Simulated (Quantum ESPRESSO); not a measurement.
**MgO (Periclase): functionals and potentials for phonons**

Wanted: the same phonon run on MgO (Periclase) at several levels.

Method: DFT LDA, scalar-relativistic, plane waves, PseudoDojo norm-conserving pseudopotentials, in Quantum ESPRESSO 7.5.

Experimental background.

“Study on Pyrolysis Characteristics of Phosphate Tailings under H2O Atmosphere” (2024, pmc:11084758) reports for MgO, rocksalt, by powder XRD, Rietveld refinement (phase in multiphase steam-pyrolysed phosphate tailings): lattice constant a 4.21322 ± 5e-05 Å [refined as one phase in multiphase pyrolysed phosphate tailings, not a pure sample].

For MgO, rocksalt (wedged single crystal slab, 295 K), “Infrared Optical Properties of Ferropericlase (Mg1-xFexO): Experiment and Theory” (2007, arxiv:0704.2267) gives, by infrared reflectance, oscillator fit: ε∞ (high-frequency dielectric constant) 2.95 ± 0.1; infrared mode (TO phonon at Gamma (T1u)) 396.5 cm⁻¹.

The database entry behind the starting cell differs from later determinations by our own check (about 0.1 % long), so it need not match the best structure at ambient conditions.

### 1. The structure

The structure is cubic, space group Fm-3m (No. 225). The conventional cell has a = 4.217 Å, b = 4.217 Å, c = 4.217 Å, α = 90.00°, β = 90.00°, γ = 90.00°. Nearest to Mg lie 6 O at 2.11 Å. O has 6 Mg at 2.11 Å nearest. Farther neighbours and most contacts between anions are not listed.

### 2. A first look

A cheap run with smearing and empty bands tells whether the crystal has a gap, which decides between fixed occupations and smearing later on.

Contents of probe.in:

```
&control
   calculation = 'scf'
   prefix = 'x'
   outdir = './tmp'
   pseudo_dir = './pseudo'
   tprnfor = .true.
   tstress = .true.
   verbosity = 'high'
/
&system
   ibrav = 2
   celldm(1) = 7.96897507
   nat = 2
   ntyp = 2
   ecutwfc = 84.0
   occupations = 'smearing'
   smearing = 'gaussian'
   degauss = 0.01
/
&electrons
   conv_thr = 1.0d-07
   mixing_beta = 0.7
   electron_maxstep = 100
/
ATOMIC_SPECIES
 Mg     24.3050  Mg.upf
 O      15.9990  O.upf
ATOMIC_POSITIONS crystal
 Mg     0.000000000   0.000000000   0.000000000
 O      0.500000000   0.500000000   0.500000000
K_POINTS automatic
 8 8 8 0 0 0
```

Launch:

```console
$ OMP_NUM_THREADS=1 mpirun -n 4 pw.x -nk 4 -in probe.in > probe.out
```

What it wrote:

```text
[banners, grids, parts of the stress and lines that vanish by symmetry left out]
Program PWSCF v.7.5
     bravais-lattice index     =            2
     lattice parameter (alat)  =       7.9690  a.u.
[...]
kinetic-energy cutoff     =      84.0000  Ry
     charge density cutoff     =     336.0000  Ry
     scf convergence threshold =      1.0E-07
[...]
Exchange-correlation= SLA  PW   NOGX NOGC
                           (   1   4   0   0   0   0   0)
[...]
48 Sym. Ops., with inversion, found
[...]
(     0          1          0      )
                  (     0          0          1      )
[...]
(  0.0000000  1.0000000  0.0000000 )
                  (  0.0000000  0.0000000  1.0000000 )
[...]
(     1          0         -1      )
                  (     0          0         -1      )
[...]
(  0.0000000 -1.0000000  0.0000000 )
[...]
(     0          1         -1      )
                  (     0          1          0      )
[...]
( -1.0000000  0.0000000  0.0000000 )
                  (  0.0000000  1.0000000  0.0000000 )
[...]
number of k points=    29  Gaussian smearing, width (Ry)=  0.0100
[...]
End of self-consistent calculation
[...]
the Fermi energy is    10.1914 ev
!    total energy              =    -151.83405386 Ry
[...]
convergence has been achieved in   7 iterations
[...]
atom    1 type  1   force =    -0.00000000   -0.00000000   -0.00000000
     atom    2 type  2   force =    -0.00000000   -0.00000000    0.00000000
[...]
Total force =     0.000000     Total SCF correction =     0.000000
[...]
total   stress  (Ry/bohr**3)                   (kbar)     P=      -65.28
[...]
XML data file, charge density, pseudopotentials, collected wavefunctions

   JOB DONE.
```

Wall time 3 s (4 MPI ranks of Arm Neoverse V1, shared host); 12 s of CPU time.

Numbers from this step:

| Item | Value |
| --- | --- |
| volume per atom | 9.374 Å³ |
| pressure | -6.528 GPa |
| gap on the k-mesh | 4.655 eV |

A gap of 4.7 eV opens on this mesh, so the crystal is taken as an insulator; the start stands at -6.5 GPa.

### 3. Relaxation

The relaxation runs at a cutoff a fifth above that of the response, since stress converges more slowly with the basis than frequencies do. Forces and stress are brought to rest with tight thresholds.

Contents of relax.in:

```
&control
   calculation = 'vc-relax'
   prefix = 'x'
   outdir = './tmp'
   pseudo_dir = './pseudo'
   tprnfor = .true.
   tstress = .true.
   forc_conv_thr = 2.0d-05
   etot_conv_thr = 1.0d-07
   nstep = 40
/
&system
   ibrav = 2
   celldm(1) = 7.96897507
   nat = 2
   ntyp = 2
   ecutwfc = 101
   occupations = 'fixed'
   nbnd = 10
/
&electrons
   conv_thr = 1.0d-11
   mixing_beta = 0.7
   electron_maxstep = 100
/
&ions
/
&cell
   press_conv_thr = 0.2
/
ATOMIC_SPECIES
 Mg     24.3050  Mg.upf
 O      15.9990  O.upf
ATOMIC_POSITIONS crystal
 Mg     0.000000000   0.000000000   0.000000000
 O      0.500000000   0.500000000   0.500000000
K_POINTS automatic
 10 10 10 0 0 0
```

Launch:

```console
$ OMP_NUM_THREADS=1 mpirun -n 4 pw.x -nk 4 -in relax.in > relax.out
```

What it wrote:

```text
[banners, grids, parts of the stress and lines that vanish by symmetry left out]
[banner, memory and clock lines left out]
Program PWSCF v.7.5

[...]
kinetic-energy cutoff     =     101.0000  Ry
     charge density cutoff     =     404.0000  Ry
     scf convergence threshold =      1.0E-11
[...]
energy convergence thresh.=      1.0E-07
     force convergence thresh. =      2.0E-05
     press convergence thresh. =      2.0E-01
     Exchange-correlation= SLA  PW   NOGX NOGC
                           (   1   4   0   0   0   0   0)
[...]
48 Sym. Ops., with inversion, found
[...]
number of k points=    47
[...]
End of self-consistent calculation
[...]
highest occupied, lowest unoccupied level (ev):     7.6475   12.3031
!    total energy              =    -151.83410224 Ry
[...]
convergence has been achieved in  12 iterations
[...]
atom    1 type  1   force =     0.00000000    0.00000000    0.00000000
     atom    2 type  2   force =     0.00000000    0.00000000    0.00000000
     Total force =     0.000000     Total SCF correction =     0.000000
[...]
total   stress  (Ry/bohr**3)                   (kbar)     P=      -64.33
[...]
number of bfgs steps    =   0
[...]
CELL_PARAMETERS (alat=  7.96897507)
[...]
ATOMIC_POSITIONS (crystal)
Mg               0.0000000000        0.0000000000        0.0000000000
O                0.5000000000        0.5000000000        0.5000000000
[...]
New effective cutoffs (rho, wfc):  411.79  103.23
[...]
End of self-consistent calculation
[...]
highest occupied, lowest unoccupied level (ev):     8.0588   13.0427
!    total energy              =    -151.83520044 Ry
[...]
convergence has been achieved in   7 iterations
[...]
atom    1 type  1   force =     0.00000000    0.00000000   -0.00000000
     atom    2 type  2   force =    -0.00000000   -0.00000000    0.00000000
     Total force =     0.000000     Total SCF correction =     0.000000
[...]
total   stress  (Ry/bohr**3)                   (kbar)     P=      -12.91
[...]
number of bfgs steps    =   1
[...]
CELL_PARAMETERS (alat=  7.96897507)
[...]
ATOMIC_POSITIONS (crystal)
Mg              -0.0000000000       -0.0000000000        0.0000000000
O                0.5000000000        0.5000000000        0.5000000000
[...]
New effective cutoffs (rho, wfc):  414.03  103.79
[...]
End of self-consistent calculation
[...]
highest occupied, lowest unoccupied level (ev):     8.1622   13.2291
!    total energy              =    -151.83524128 Ry
[...]
convergence has been achieved in   7 iterations
[...]
atom    1 type  1   force =    -0.00000000   -0.00000000   -0.00000000
     atom    2 type  2   force =    -0.00000000    0.00000000   -0.00000000
     Total force =     0.000000     Total SCF correction =     0.000000
[...]
total   stress  (Ry/bohr**3)                   (kbar)     P=        0.86
[...]
number of bfgs steps    =   2
[...]
CELL_PARAMETERS (alat=  7.96897507)
[...]
ATOMIC_POSITIONS (crystal)
[...]
New effective cutoffs (rho, wfc):  413.89  103.75
[...]
End of self-consistent calculation
[...]
highest occupied, lowest unoccupied level (ev):     8.1557   13.2174
!    total energy              =    -151.83524146 Ry
[...]
convergence has been achieved in   5 iterations
[...]
atom    1 type  1   force =    -0.00000000   -0.00000000    0.00000000
     atom    2 type  2   force =     0.00000000    0.00000000    0.00000000
     Total force =     0.000000     Total SCF correction =     0.000000
[...]
total   stress  (Ry/bohr**3)                   (kbar)     P=       -0.01
[...]
number of bfgs steps    =   3
[...]
small trust_radius: resetting bfgs history
[...]
CELL_PARAMETERS (alat=  7.96897507)
[...]
ATOMIC_POSITIONS (crystal)
[...]
New effective cutoffs (rho, wfc):  413.89  103.75
[...]
End of self-consistent calculation
[...]
highest occupied, lowest unoccupied level (ev):     8.1558   13.2175
!    total energy              =    -151.83524146 Ry
[...]
convergence has been achieved in   1 iterations
[...]
atom    1 type  1   force =     0.00000000   -0.00000000    0.00000000
     atom    2 type  2   force =    -0.00000000   -0.00000000    0.00000000
     Total force =     0.000000     Total SCF correction =     0.000000
[...]
total   stress  (Ry/bohr**3)                   (kbar)     P=        0.00
[...]
bfgs converged in   5 scf cycles and   4 bfgs steps
[...]
End of BFGS Geometry Optimization
     Final enthalpy           =    -151.8352414572 Ry
     File ./tmp/x.bfgs deleted, as requested
[...]
CELL_PARAMETERS (alat=  7.96897507)
[...]
ATOMIC_POSITIONS (crystal)
Mg              -0.0000000000       -0.0000000000        0.0000000000
O                0.5000000000        0.5000000000        0.5000000000
[...]
Final scf calculation at the relaxed structure.
[...]
kinetic-energy cutoff     =     101.0000  Ry
     charge density cutoff     =     404.0000  Ry
     scf convergence threshold =      1.0E-13
[...]
press convergence thresh. =      2.0E-01
     Exchange-correlation= SLA  PW   NOGX NOGC
                           (   1   4   0   0   0   0   0)
[...]
48 Sym. Ops., with inversion, found
[...]
number of k points=    47
[...]
End of self-consistent calculation
[...]
highest occupied, lowest unoccupied level (ev):     8.1558   13.2175
!    total energy              =    -151.83523855 Ry
[...]
convergence has been achieved in  12 iterations
[...]
atom    1 type  1   force =    -0.00000000   -0.00000000   -0.00000000
     atom    2 type  2   force =     0.00000000   -0.00000000    0.00000000
     Total force =     0.000000     Total SCF correction =     0.000000
[...]
total   stress  (Ry/bohr**3)                   (kbar)     P=       -0.04
[...]
XML data file, charge density, pseudopotentials, collected wavefunctions
```

Run time: 24 s. Hardware: 4 MPI ranks.

Step by step:

| step | energy less that of the first step (eV) | largest force (eV/Å) | pressure (GPa) | volume (Å³) |
| --- | --- | --- | --- | --- |
| 1 | 0.0000 | 0.0000 | -6.43 | 18.75 |
| 2 | -0.0149 | 0.0000 | -1.29 | 18.14 |
| 3 | -0.0155 | 0.0000 | 0.09 | 17.99 |
| 4 | -0.0155 | 0.0000 | 0.00 | 18.00 |
| 5 | -0.0155 | 0.0000 | 0.00 | 18.00 |
| 6 | -0.0155 | 0.0000 | 0.00 | 18.00 |

| conventional cell, symmetrised | before | after | change |
| --- | --- | --- | --- |
| a (Å) | 4.217 | 4.160 | -1.3 % |
| b (Å) | 4.217 | 4.160 | -1.3 % |
| c (Å) | 4.217 | 4.160 | -1.3 % |
| volume (Å³/atom) | 9.37 | 9.00 | -4.0 % |

The relaxed structure:

```
CELL_PARAMETERS angstrom
-2.08016 0.00000 2.08016
0.00000 2.08016 2.08016
-2.08016 2.08016 0.00000
ATOMIC_POSITIONS crystal
Mg 0.00000 0.00000 0.00000
O 0.50000 0.50000 0.50000
```

The last row of the table of steps is pw.x's closing run on a basis chosen anew for the final cell, so its energy can jump.

Numbers from this step:

* volume per atom: 9.001 Å³
* pressure: -0.004 GPa
* gap on the k-mesh: 5.062 eV

The volume changes by -4.0 % from the cell with which this run began.

### 4. Ground state

The response is built on this ground state, so it is converged far tighter than an energy would need. With a gap, occupations are fixed, which also allows the response to an electric field.

Contents of scf.in:

```
&control
   calculation = 'scf'
   prefix = 'x'
   outdir = './tmp'
   pseudo_dir = './pseudo'
   tprnfor = .true.
   tstress = .true.
/
&system
   ibrav = 2
   celldm(1) = 7.86187509
   nat = 2
   ntyp = 2
   ecutwfc = 84.0
   occupations = 'fixed'
   nbnd = 10
/
&electrons
   conv_thr = 1.0d-12
   mixing_beta = 0.7
   electron_maxstep = 100
/
ATOMIC_SPECIES
 Mg     24.3050  Mg.upf
 O      15.9990  O.upf
ATOMIC_POSITIONS crystal
 Mg     0.000000000   0.000000000   0.000000000
 O      0.500000000   0.500000000   0.500000000
K_POINTS automatic
 12 12 12 0 0 0
```

Launch:

```console
$ OMP_NUM_THREADS=1 mpirun -n 4 pw.x -nk 4 -in scf.in > scf.out
```

What it wrote:

```text
[banners, grids, parts of the stress and lines that vanish by symmetry left out]
[banner, memory and clock lines left out]
Program PWSCF v.7.5

[...]
kinetic-energy cutoff     =      84.0000  Ry
     charge density cutoff     =     336.0000  Ry
     scf convergence threshold =      1.0E-12
[...]
Exchange-correlation= SLA  PW   NOGX NOGC
                           (   1   4   0   0   0   0   0)
[...]
48 Sym. Ops., with inversion, found
[...]
number of k points=    72
[...]
End of self-consistent calculation
[...]
highest occupied, lowest unoccupied level (ev):     8.1559   13.2176
!    total energy              =    -151.83519223 Ry
[...]
convergence has been achieved in  12 iterations
[...]
atom    1 type  1   force =     0.00000000    0.00000000    0.00000000
     atom    2 type  2   force =     0.00000000    0.00000000    0.00000000
     Total force =     0.000000     Total SCF correction =     0.000000
[...]
total   stress  (Ry/bohr**3)                   (kbar)     P=       -0.64
[...]
XML data file, charge density, pseudopotentials, collected wavefunctions
```

The job ended after 7.5 s (4 MPI ranks).

Numbers from this step:

* pressure: -0.064 GPa

The cell stands at -0.064 GPa, close enough for phonons.

[end of part 1 of 7]

[Host names and launcher messages were left out of these logs when they were recorded.]

[Logs are printed without paths, hosts, clocks, repeated set-up lines and the standing remarks that a program may print on its own settings, such as how far it seeks lower states.]

[Hosts, paths, dates, database ids (printed as entryN), source tags and the programs' standing remarks are cut or masked in the printed files.]
